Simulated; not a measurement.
# Bands by layer and vacuum level of the (001) face of hcp Tl (6-atom slab), part 2 of 2

Wanted: the bands by layer, the work function or ionisation potential, and valence spectra of the (001) face of hcp Tl (6-atom slab). Spin–orbit coupling is left out of the bands unless a step names it.

DFT, PBEsol, plane-wave PAW, default files, scalar-relativistic.

So far. Step 2 (The crystal that the slab is cut from): At the Fermi level the DOS is 0.75 states/eV a cell, and on the broadened curves Tl 6p holds 73 % of the total there.

### Step 3. Bands by layer (continued)

Regions along c: top from 20.4 to 25.8 Å, middle from 13.5 to 16.3 Å.

States with weight above 0.08 nearest the zero at K of the zone, within the window kept, -8.0 to 2.8 eV (levels that the program groups as degenerate share a row):

| E (eV) | weight, total | weight, top | weight, middle |
| --- | --- | --- | --- |
| -4.11 | 2.00 | 0.49 | 0.39 |
| -1.23 | 1.00 | 0.06 | 0.28 |
| -0.82 | 1.00 | 0.17 | 0.04 |
| -0.68 | 2.00 | 0.24 | 0.46 |
| -0.15 | 1.00 | 0.25 | 0.22 |
| 0.12 | 2.00 | 0.44 | 0.15 |
| 0.65 | 1.00 | 0.26 | 0.12 |
| 1.21 | 2.00 | 0.38 | 0.38 |
| 1.59 | 1.00 | 0.19 | 0.12 |
| 2.44 | 1.00 | 0.08 | 0.23 |

States with weight above 0.08 nearest the zero at Γ of the zone, within the window kept, -8.0 to 2.8 eV (levels that the program groups as degenerate share a row):

| E (eV) | weight, total | weight, top | weight, middle |
| --- | --- | --- | --- |
| -6.87 | 1.00 | 0.20 | 0.15 |
| -5.67 | 1.00 | 0.12 | 0.20 |
| -2.38 | 1.00 | 0.15 | 0.18 |
| -0.95 | 1.00 | 0.27 | 0.11 |
| 0.89 | 1.00 | 0.28 | 0.12 |
| 2.62 | 1.00 | 0.27 | 0.11 |

States with weight above 0.08 nearest the zero at M of the zone, within the window kept, -8.0 to 2.8 eV (levels that the program groups as degenerate share a row):

| E (eV) | weight, total | weight, top | weight, middle |
| --- | --- | --- | --- |
| -4.63 | 1.00 | 0.08 | 0.24 |
| -4.50 | 1.00 | 0.25 | 0.17 |
| -4.44 | 1.00 | 0.17 | 0.06 |
| -2.35 | 1.00 | 0.19 | 0.23 |
| -2.16 | 1.00 | 0.07 | 0.19 |
| -1.71 | 1.00 | 0.34 | 0.07 |
| -1.23 | 1.00 | 0.09 | 0.14 |
| -0.80 | 1.00 | 0.26 | 0.15 |
| 0.08 | 1.00 | 0.11 | 0.22 |
| 1.77 | 1.00 | 0.17 | 0.17 |

The largest force component on a free atom is 0.005 eV/Å, so the atoms are at rest for these settings too. At the Fermi level the DOS is 3.18 states/eV a cell, and on the broadened curves Tl 6p holds 78 % of the total there.

### Step 4. Other settings

This step: DFT, PBEsol, plane-wave PAW, default files, scalar-relativistic; changed: scf.algorithm = "density_mixing", crystal.symmetry = {"detect": false}.

Some settings are changed to see whether the read-outs move.

The input, input.yaml:

```yaml
crystal:
  lattice:
    - [3.456, 0.0, 0.0]
    - [-1.728, 2.9929837955, 0.0]
    - [0.0, 0.0, 29.8125]
  atoms:
    - { symbol: Tl, position: [0.3333333333, 0.6666666667, 0.730416496] }
    - { symbol: Tl, position: [0.6666666667, 0.3333333333, 0.6376499573] }
    - { symbol: Tl, position: [0.3333333333, 0.6666666667, 0.546331237] }
    - { symbol: Tl, position: [0.6666666667, 0.3333333333, 0.453668763] }
    - { symbol: Tl, position: [0.3333333333, 0.6666666667, 0.3623500427] }
    - { symbol: Tl, position: [0.6666666667, 0.3333333333, 0.269583504] }
  symmetry: { detect: false }
kpoints:
  mp_grid: { grid: [12, 12, 1] }
scf:
  occupations: { method: fermi_dirac, width: 0.05 }
  n_extra_bands: 11
  algorithm: density_mixing
hamiltonian:
  xc: pbesol
  pseudopotentials: { kind: paw }
output:
  forces: true
  write_potential: true
  volumetric_format: []
  dos:
    projected: true
    de: 0.05
    e_range: [-30, 12]
    method: { smearing: { sigma: 0.15, scheme: gaussian } }
```

Launch:

```sh
$ dft run input.yaml --threads 4 --pin off --max-ram 10240MiB --backend cpu --events-out ev --progress --plain --runs-dir out
```

It took 19 s on 4 threads of Intel Xeon Platinum 8375C at 2.90GHz (Ice Lake), shared host; peak memory 1.3 GiB; 76 s of CPU time.

This step gave:

| Quantity | Value |
| --- | --- |
| symmetry operations | 1 |

The DOS has structure finer than the step of the table below, so its rows give means over 1 eV, whole bins alone (the curve runs from -13.8 to 3.12 eV). Peaks (eV: height): total -11.6: 77.3; Tl 5d -11.6: 76.4; Tl 6p -1.2: 3.65, 1.5: 3.71, 2.0: 3.39, 3.0: 3.87; Tl 6s -7.2: 1.26, -6.4: 1.67, -5.4: 2.66, -4.2: 3.69.

The DOS by E, zero at the Fermi level; means over each step; values in states/eV/cell:

| E (eV) | total | Tl 5d | Tl 6p | Tl 6s |
| --- | --- | --- | --- | --- |
| -13 | 0 | 0 | 0 | 0 |
| -12 | 22.7 | 22.4 | 0.156 | 0.133 |
| -11 | 37.3 | 37.0 | 0.207 | 0.0647 |
| -10 | 0.234 | 0.00142 | 0.0562 | 0.176 |
| -9 | 0.874 | 0.0153 | 0.336 | 0.521 |
| -8 | 1.31 | 0.0363 | 0.560 | 0.709 |
| -7 | 1.69 | 0.0544 | 0.688 | 0.946 |
| -6 | 2.36 | 0.0770 | 0.777 | 1.50 |
| -5 | 2.91 | 0.0769 | 0.625 | 2.20 |
| -4 | 2.61 | 0.0418 | 0.320 | 2.24 |
| -3 | 0.0124 | 0 | 0.00804 | 0.00417 |
| -2 | 1.10 | 0.00942 | 0.998 | 0.0845 |
| -1 | 3.32 | 0.0444 | 2.80 | 0.440 |
| 0 | 3.21 | 0.0357 | 2.53 | 0.591 |
| 1 | 3.08 | 0.0313 | 2.39 | 0.586 |
| 2 | 3.15 | 0.0339 | 2.66 | 0.371 |

This run's widths, added to any smearing of the DOS itself: Gaussian 0.15 eV, Lorentzian 0.05 eV plus 0.03 an eV of depth. Intensity against binding energy, zero at the Fermi level; values in % of the maximum within 13 eV:

| binding energy (eV) | 21.2 eV | 40.8 eV | 100 eV | 1486.7 eV | 5950 eV |
| --- | --- | --- | --- | --- | --- |
| -1.0 | 0.750 | 0.0486 | 0.0501 | 0.0535 | 0.0595 |
| -0.5 | 1.58 | 0.0545 | 0.0571 | 0.0628 | 0.0741 |
| 0.0 | 40.9 | 0.150 | 0.198 | 0.306 | 0.556 |
| 0.5 | 96.4 | 0.285 | 0.397 | 0.639 | 1.21 |
| 1.0 | 87.7 | 0.271 | 0.366 | 0.592 | 1.09 |
| 1.5 | 46.9 | 0.177 | 0.227 | 0.338 | 0.596 |
| 2.0 | 40.7 | 0.161 | 0.202 | 0.293 | 0.507 |
| 2.5 | 6.94 | 0.105 | 0.114 | 0.136 | 0.182 |
| 3.0 | 2.33 | 0.109 | 0.117 | 0.136 | 0.170 |
| 3.5 | 5.47 | 0.132 | 0.160 | 0.224 | 0.345 |
| 4.0 | 36.7 | 0.248 | 0.452 | 0.906 | 1.79 |
| 4.5 | 44.8 | 0.325 | 0.550 | 1.02 | 1.95 |
| 5.0 | 36.2 | 0.341 | 0.507 | 0.848 | 1.53 |
| 5.5 | 43.4 | 0.412 | 0.590 | 0.959 | 1.69 |
| 6.0 | 36.4 | 0.421 | 0.552 | 0.827 | 1.37 |
| 6.5 | 34.9 | 0.460 | 0.576 | 0.819 | 1.30 |
| 7.0 | 30.4 | 0.507 | 0.603 | 0.802 | 1.20 |
| 7.5 | 25.4 | 0.582 | 0.660 | 0.829 | 1.15 |
| 8.0 | 24.6 | 0.723 | 0.800 | 0.963 | 1.28 |
| 8.5 | 19.2 | 0.931 | 0.994 | 1.13 | 1.38 |
| 9.0 | 14.9 | 1.31 | 1.37 | 1.50 | 1.71 |
| 9.5 | 9.70 | 2.08 | 2.13 | 2.26 | 2.41 |
| 10.0 | 3.67 | 3.94 | 3.99 | 4.15 | 4.22 |
| 10.5 | - | 10.9 | 11.1 | 11.6 | 11.7 |
| 11.0 | - | 58.5 | 59.6 | 62.5 | 62.7 |
| 11.5 | - | 97.8 | 97.7 | 97.3 | 97.3 |
| 12.0 | - | 31.6 | 31.6 | 31.4 | 31.4 |
| 12.5 | - | 7.11 | 7.11 | 7.11 | 7.12 |
| 13.0 | - | 3.06 | 3.07 | 3.08 | 3.08 |
| 13.5 | - | 1.72 | 1.72 | 1.73 | 1.74 |

Spectra as before, but with a recipe of its own (widths, and in some runs the light), which changes peak heights and what is resolved: Gaussian 0.15 eV, Lorentzian 0.05 eV plus 0.03 times the binding energy, unpolarised light, analyser at 54.7°, emission 0° from the normal, Fermi edge at 300 K; some photon energies differ too.

The work function move by 0.00 eV at most against the base run, and the converged energy is the same to the last digits.

### Step 5. Results

| Item | Value |
| --- | --- |
| work function | 3.74 eV |

**Reading.** The Fermi level of the (001) face of hcp Tl (6-atom slab) lies 3.74 eV below the vacuum. No level with weight over 0.3 between −3.0 and 2.8 eV at the labelled points has over 36 % of its weight in the top region and under 6 % in the middle, the test used here for a surface state; levels near these limits can still be surface states of a thicker slab. At 21.2 eV the valence spectrum has its highest listed peaks within 9.75 eV at 0.6 eV (Tl 6p), 1.2 eV (Tl 6p), 1.9 eV (Tl 6p), 4.5 eV (Tl 6s) and 5.4 eV (Tl 6p). At 1486.7 eV the valence spectrum has its highest listed peak within 13 eV at 11.4 eV (Tl 5d). The shell named is the one with most of the intensity, cross sections included, not always the one with most states there. Semilocal functionals put filled localised shells such as Tl 5d too near the top of the filled states. Small or evenly spaced maxima in the DOS and spectra can be ripples of the k-mesh or the slab's few quantum-well levels. Spin–orbit coupling is left out, which matters for the heavy atoms here. The slab's own atoms span 13.7 Å, so bulk bands appear as a few quantum-well levels, and states of the two faces can mix.

[Logs are printed without paths, hosts, clocks, repeated set-up lines and the standing remarks that a program may print on its own settings, such as how far it seeks lower states.]

[Hosts, paths, dates, database ids (printed as entryN), source tags and the programs' standing remarks are cut or masked in the printed files.]

[Maps of the electrostatic potential energy from the program leave out the sawtooth potential of an applied field or a dipole correction, so their vacuum need not be flat; work functions include it.]
